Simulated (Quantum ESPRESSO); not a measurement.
## BN: band edges, effective masses and transport

Wanted: the gap, valleys, effective masses and constant-relaxation-time transport of BN.

Method: DFT LDA, scalar-relativistic, plane waves, GBRV ultrasoft pseudopotentials, in Quantum ESPRESSO 7.5.

## (1) Set-up

Symmetry: Fmm2, No. 42, orthorhombic system. Conventional cell: a = 2.503 Å, b = 6.991 Å, c = 4.332 Å, α = 90.00°, β = 90.00°, γ = 90.00°. Nearest to B lie 3 N at 1.44 Å. N has 3 B at 1.44 Å nearest. Farther neighbours and most contacts between anions are not listed.

## (2) A first look on a coarse mesh

A cheap first run: it tells metal from semiconductor and sets the mesh and the occupations of what follows.

File probe.in:

```
&control
   calculation = 'scf'
   prefix = 'x'
   outdir = './tmp'
   pseudo_dir = './pseudo'
   tprnfor = .true.
   tstress = .true.
   verbosity = 'high'
/
&system
   ibrav = 0
   nat = 2
   ntyp = 2
   ecutwfc = 45.0
   ecutrho = 270.0
   occupations = 'smearing'
   smearing = 'gaussian'
   degauss = 0.01
/
&electrons
   conv_thr = 1.0d-07
   mixing_beta = 0.7
   electron_maxstep = 100
/
ATOMIC_SPECIES
 B      10.8100  B.upf
 N      14.0070  N.upf
CELL_PARAMETERS angstrom
     0.000000000    3.495316000    2.166091000
     1.251632000    0.000000000    2.166091000
     1.251632000    3.495316000    0.000000000
ATOMIC_POSITIONS crystal
 B      0.000049000   0.000049000   0.999951000
 N      0.666651000   0.666651000   0.333349000
K_POINTS automatic
 8 8 8 0 0 0
```

The run is started by

```sh
$ OMP_NUM_THREADS=1 mpirun -n 4 pw.x -nk 4 -in probe.in > probe.out
```

Log:

```text
Program PWSCF v.7.5

     This program is part of the open-source Quantum ESPRESSO suite
     for quantum simulation of materials; please cite
         "P. Giannozzi et al., J. Phys.:Condens. Matter 21 395502 (2009);
         "P. Giannozzi et al., J. Phys.:Condens. Matter 29 465901 (2017);
         "P. Giannozzi et al., J. Chem. Phys. 152 154105 (2020);
     in publications or presentations arising from this work. More details at

     Message from routine setup:
     using ibrav=0 with symmetry is DISCOURAGED, use correct ibrav instead

     G-vector sticks info
     --------------------
     sticks:   dense  smooth     PW     G-vecs:    dense   smooth      PW
     Sum         711     463    171                 9671     5183    1137

     Using Slab Decomposition

     bravais-lattice index     =            0
     lattice parameter (alat)  =       7.7707  a.u.
     unit-cell volume          =     127.8988 (a.u.)^3
     number of atoms/cell      =            2
     number of atomic types    =            2
     number of electrons       =         8.00
     number of Kohn-Sham states=            8
     kinetic-energy cutoff     =      45.0000  Ry
     charge density cutoff     =     270.0000  Ry
     scf convergence threshold =      1.0E-07
     mixing beta               =       0.7000
     number of iterations used =            8  plain     mixing
     Exchange-correlation= SLA  PZ   NOGX NOGC
                           (   1   1   0   0   0   0   0)

     celldm(1)=   7.770701  celldm(2)=   0.000000  celldm(3)=   0.000000
     celldm(4)=   0.000000  celldm(5)=   0.000000  celldm(6)=   0.000000

     crystal axes: (cart. coord. in units of alat)
               a(1) = (   0.000000   0.850012   0.526763 )
               a(2) = (   0.304379   0.000000   0.526763 )
               a(3) = (   0.304379   0.850012   0.000000 )

     reciprocal axes: (cart. coord. in units 2 pi/alat)
               b(1) = ( -1.642686  0.588227  0.949193 )
               b(2) = (  1.642686 -0.588227  0.949193 )
               b(3) = (  1.642686  0.588227 -0.949193 )

     PseudoPot. # 1 for B  read from file:
     ./pseudo/B.upf
     Pseudo is Ultrasoft + core correction, Zval =  3.0
     Using radial grid of  781 points,  4 beta functions with:
                l(1) =   0
                l(2) =   0
                l(3) =   1
                l(4) =   1
     Q(r) pseudized with  8 coefficients,  rinner =    1.100   1.100   1.100

     PseudoPot. # 2 for N  read from file:
     ./pseudo/N.upf
     Pseudo is Ultrasoft + core correction, Zval =  5.0
     Using radial grid of  729 points,  4 beta functions with:
                l(1) =   0
                l(2) =   0
                l(3) =   1
                l(4) =   1
     Q(r) pseudized with  8 coefficients,  rinner =    0.900   0.900   0.900

     atomic species   valence    mass     pseudopotential
     B                 3.00    10.81000     B ( 1.00)
     N                 5.00    14.00700     N ( 1.00)

      4 Sym. Ops. (no inversion) found

                                    s                        frac. trans.

      isym =  1     identity

 cryst.   s( 1) = (     1          0          0      )
                  (     0          1          0      )
                  (     0          0          1      )

 cart.    s( 1) = (  1.0000000  0.0000000  0.0000000 )
                  (  0.0000000  1.0000000  0.0000000 )
                  (  0.0000000  0.0000000  1.0000000 )

      isym =  2     180 deg rotation - cart. axis [0,0,1]

 cryst.   s( 2) = (     0          1         -1      )
                  (     1          0         -1      )
                  (     0          0         -1      )

 cart.    s( 2) = ( -1.0000000 -0.0000000  0.0000000 )
                  ( -0.0000000 -1.0000000  0.0000000 )
                  ( -0.0000000 -0.0000000  1.0000000 )

      isym =  3     inv. 180 deg rotation - cart. axis [0,1,0]

 cryst.   s( 3) = (     0          1         -1      )
                  (     0          1          0      )
                  (    -1          1          0      )

 cart.    s( 3) = (  1.0000000 -0.0000000  0.0000000 )
                  (  0.0000000 -1.0000000  0.0000000 )
                  (  0.0000000 -0.0000000  1.0000000 )

      isym =  4     inv. 180 deg rotation - cart. axis [1,0,0]

 cryst.   s( 4) = (     1          0          0      )
                  (     1          0         -1      )
                  (     1         -1          0      )

 cart.    s( 4) = ( -1.0000000  0.0000000  0.0000000 )
                  ( -0.0000000  1.0000000  0.0000000 )
                  ( -0.0000000  0.0000000  1.0000000 )

   Cartesian axes

     site n.     atom                  positions (alat units)
         1        B      tau(   1) = (   0.3043795   0.8500121   0.0000516  )
         2        N      tau(   2) = (   0.3043795   0.8500121   0.7023343  )

   Crystallographic axes

     site n.     atom                  positions (cryst. coord.)
         1        B      tau(   1) = (  0.0000490  0.0000490  0.9999510  )
         2        N      tau(   2) = (  0.6666510  0.6666510  0.3333490  )

     number of k points=    95  Gaussian smearing, width (Ry)=  0.0100
                       cart. coord. in units 2pi/alat
        k(    1) = (   0.0000000   0.0000000   0.0000000), wk =   0.0039062
        k(    2) = (   0.2053358   0.0735284  -0.1186492), wk =   0.0312500
        k(    3) = (   0.4106716   0.1470567  -0.2372983), wk =   0.0312500
        k(    4) = (   0.6160074   0.2205851  -0.3559475), wk =   0.0312500
        k(    5) = (  -0.8213432  -0.2941135   0.4745966), wk =   0.0156250
        k(    6) = (   0.4106716   0.0000000   0.0000000), wk =   0.0078125
        k(    7) = (   0.6160074   0.0735284  -0.1186492), wk =   0.0312500
        k(    8) = (   0.8213432   0.1470567  -0.2372983), wk =   0.0312500
        k(    9) = (  -0.6160074  -0.3676418   0.5932458), wk =   0.0312500
        k(   10) = (  -0.4106716  -0.2941135   0.4745966), wk =   0.0312500
        k(   11) = (  -0.2053358  -0.2205851   0.3559475), wk =   0.0312500
        k(   12) = (   0.0000000  -0.1470567   0.2372983), wk =   0.0156250
        k(   13) = (   0.8213432   0.0000000   0.0000000), wk =   0.0078125
        k(   14) = (   1.0266790   0.0735284  -0.1186492), wk =   0.0312500
        k(   15) = (  -0.4106716  -0.4411702   0.7118949), wk =   0.0312500
        k(   16) = (  -0.2053358  -0.3676418   0.5932458), wk =   0.0312500
[...]
cryst. coord.
[...]
k = 0.4107 0.2941-0.0000 (   655 PWs)   bands (ev):

[...]
k =-0.4107 0.0000 0.4746 (   652 PWs)   bands (ev):

[...]
k = 0.0000 0.0000 0.4746 (   655 PWs)   bands (ev):

[...]
k = 0.0000-0.1471 0.7119 (   656 PWs)   bands (ev):

[...]
k =-1.6427 0.2941 0.0000 (   648 PWs)   bands (ev):

[...]
k =-0.4107 0.5882-0.4746 (   660 PWs)   bands (ev):

[...]
k =-0.2053 0.5147-0.3559 (   642 PWs)   bands (ev):

[...]
k =-1.6427 0.0000 0.4746 (   636 PWs)   bands (ev):

[...]
k =-0.0000 0.4412-0.2373 (   636 PWs)   bands (ev):

[...]
k =-0.0000 0.4412-0.0000 (   632 PWs)   bands (ev):

[...]
k =-1.4374-0.0735 0.8305 (   634 PWs)   bands (ev):

[...]
k =-1.2320-0.0000 0.7119 (   643 PWs)   bands (ev):

[...]
k =-1.2320-0.1471 0.9492 (   643 PWs)   bands (ev):

[...]
k =-1.0267-0.0735 0.8305 (   654 PWs)   bands (ev):

[...]
k =-0.8213 0.0000 0.7119 (   650 PWs)   bands (ev):

[...]
k =-0.8213-0.1471 0.9492 (   658 PWs)   bands (ev):

[...]
k =-0.6160-0.0735 0.8305 (   658 PWs)   bands (ev):

[...]
k =-0.4107 0.0000 0.7119 (   660 PWs)   bands (ev):

[...]
k =-0.0000 0.0000 0.7119 (   652 PWs)   bands (ev):

[...]
k =-0.4107-0.1471 0.9492 (   660 PWs)   bands (ev):

[...]
k =-0.2053-0.0735 0.8305 (   660 PWs)   bands (ev):

[...]
occupation numbers
[...]
k =-1.6427 0.4412 0.0000 (   666 PWs)   bands (ev):

[...]
occupation numbers
[...]
k =-1.6427 0.0000 0.7119 (   636 PWs)   bands (ev):

[...]
occupation numbers
[...]
k = 0.0000-0.5882 0.0000 (   630 PWs)   bands (ev):

[...]
occupation numbers
[...]
k = 0.4107-0.5882 0.0000 (   634 PWs)   bands (ev):

   -12.5369  -0.9407  -0.1769   0.9872  12.7936  15.5794  16.8222  18.1690

     occupation numbers
     1.0000   1.0000   1.0000   1.0000   0.0000   0.0000   0.0000   0.0000

          k = 0.8213-0.5882 0.0000 (   670 PWs)   bands (ev):

   -10.4726  -3.6379  -1.9518   2.3248   9.8072  17.0083  17.7746  18.3215

     occupation numbers
     1.0000   1.0000   1.0000   1.0000   0.0000   0.0000   0.0000   0.0000

          k = 1.2320-0.5882-0.0000 (   652 PWs)   bands (ev):

    -9.9445  -4.3407  -2.5527   4.0724   9.1254  15.9212  17.0701  17.8056

     occupation numbers
     1.0000   1.0000   1.0000   1.0000   0.0000   0.0000   0.0000   0.0000

          k = 0.0000 0.0000-0.9492 (   668 PWs)   bands (ev):

   -10.4373  -5.0069  -0.1874   3.5221   9.6995  13.3773  15.8458  17.4548

     occupation numbers
     1.0000   1.0000   1.0000   1.0000   0.0000   0.0000   0.0000   0.0000

     the Fermi energy is     6.7567 ev

!    total energy              =     -26.73335864 Ry
     estimated scf accuracy    <       0.00000005 Ry
     smearing contrib. (-TS)   =      -0.00000000 Ry
     internal energy E=F+TS    =     -26.73335864 Ry

     The total energy is F=E-TS. E is the sum of the following terms:
     one-electron contribution =     -10.10453160 Ry
     hartree contribution      =       8.98824851 Ry
     xc contribution           =      -8.39753687 Ry
     ewald contribution        =     -17.21953869 Ry

     convergence has been achieved in   6 iterations

     Forces acting on atoms (cartesian axes, Ry/au):

     atom    1 type  1   force =    -0.00000000   -0.00000000    0.00041996
     atom    2 type  2   force =     0.00000000    0.00000000   -0.00041996
     The non-local contrib.  to forces
     atom    1 type  1   force =     0.00000000    0.00000000    0.00077538
     atom    2 type  2   force =     0.00000000    0.00000000    0.00030186
     The ionic contribution  to forces
     atom    1 type  1   force =    -0.00000000   -0.00000000    0.00203756
     atom    2 type  2   force =     0.00000000    0.00000000   -0.00203756
     The local contribution  to forces
     atom    1 type  1   force =    -0.00000000    0.00000000   -0.00230453
     atom    2 type  2   force =     0.00000000    0.00000000    0.00131754
     The core correction contribution to forces
     atom    1 type  1   force =     0.00000055    0.00000008   -0.00008667
     atom    2 type  2   force =     0.00000000   -0.00000000    0.00000859
     The Hubbard contrib.    to forces
     atom    1 type  1   force =     0.00000000    0.00000000    0.00000000
     atom    2 type  2   force =     0.00000000    0.00000000    0.00000000
     The SCF correction term to forces
     atom    1 type  1   force =     0.00000000   -0.00000000    0.00000005
     atom    2 type  2   force =    -0.00000000   -0.00000000   -0.00000856

     Total force =     0.000594     Total SCF correction =     0.000009

     Computing stress (Cartesian axis) and pressure

          total   stress  (Ry/bohr**3)                   (kbar)     P=      -34.37
  -0.00031092  -0.00000000   0.00000000          -45.74       -0.00        0.00
  -0.00000000  -0.00008211   0.00000000           -0.00      -12.08        0.00
   0.00000000  -0.00000000  -0.00030781            0.00       -0.00      -45.28

     kinetic stress (kbar)  11029.89      0.00      0.00
                                0.00  12200.77     -0.00
                                0.00     -0.00  11031.15

     local   stress (kbar) -21921.03     -0.00     -0.00
                               -0.00  20087.97     -0.00
                               -0.00     -0.00 -21891.86

     nonloc. stress (kbar)   2436.24     -0.00     -0.00
                               -0.00   2378.62     -0.00
                               -0.00      0.00   2435.98

     hartree stress (kbar)   7973.67     -0.00      0.00
                               -0.00  -5595.81      0.00
                                0.00      0.00   7960.13

     exc-cor stress (kbar)  -1515.70      0.00      0.00
                                0.00  -1515.70      0.00
                                0.00      0.00  -1515.70

     corecor stress (kbar)  -1305.48      0.00     -0.00
                                0.00  -1265.38     -0.00
                               -0.00     -0.00  -1305.50

     ewald   stress (kbar)   3256.68      0.00      0.00
                                0.00 -26302.55      0.00
                                0.00      0.00   3240.51

     hubbard stress (kbar)      0.00      0.00      0.00
                                0.00      0.00      0.00
                                0.00      0.00      0.00

     DFT-D   stress (kbar)      0.00      0.00      0.00
[...]
XDM     stress (kbar)      0.00      0.00      0.00
[...]
dft-nl  stress (kbar)      0.00      0.00      0.00
                                0.00      0.00      0.00
                                0.00      0.00      0.00

     TS-vdW  stress (kbar)      0.00      0.00      0.00
                                0.00      0.00      0.00
                                0.00      0.00      0.00

     MDB     stress (kbar)      0.00      0.00      0.00
                                0.00      0.00      0.00
                                0.00      0.00      0.00

     3D-RISM stress (kbar)      0.00      0.00      0.00
                                0.00      0.00      0.00
                                0.00      0.00      0.00

     Writing all to output data dir ./tmp/x.save/ :
     XML data file, charge density, pseudopotentials, collected wavefunctions

   JOB DONE.
```

Run time: 3.5 s. Hardware: 4 MPI ranks of AMD EPYC 7R13 (Zen 3), shared host; peak memory 0.08 GiB.

A gap read on the k-mesh alone can miss the band edges.

This step gave:

```
free energy                  : -363.7259 eV
energy per atom              : -181.8629 eV
volume per atom              : 9.476 Å³
pressure                     : -3.437 GPa
gap on the ground-state mesh : 3.617 eV
```

The cell starts stretched (-3.4 GPa), and the mesh shows a gap of 3.62 eV.

(Part 1 of 5 ends here.)

[Launcher and loader lines and one remark on files are left out of these logs.]

[Logs are printed without paths, hosts, clocks, repeated set-up lines and the standing remarks that a program may print on its own settings, such as how far it seeks lower states.]

[Hosts, paths, dates, database ids (printed as entryN), source tags and the programs' standing remarks are cut or masked in the printed files.]
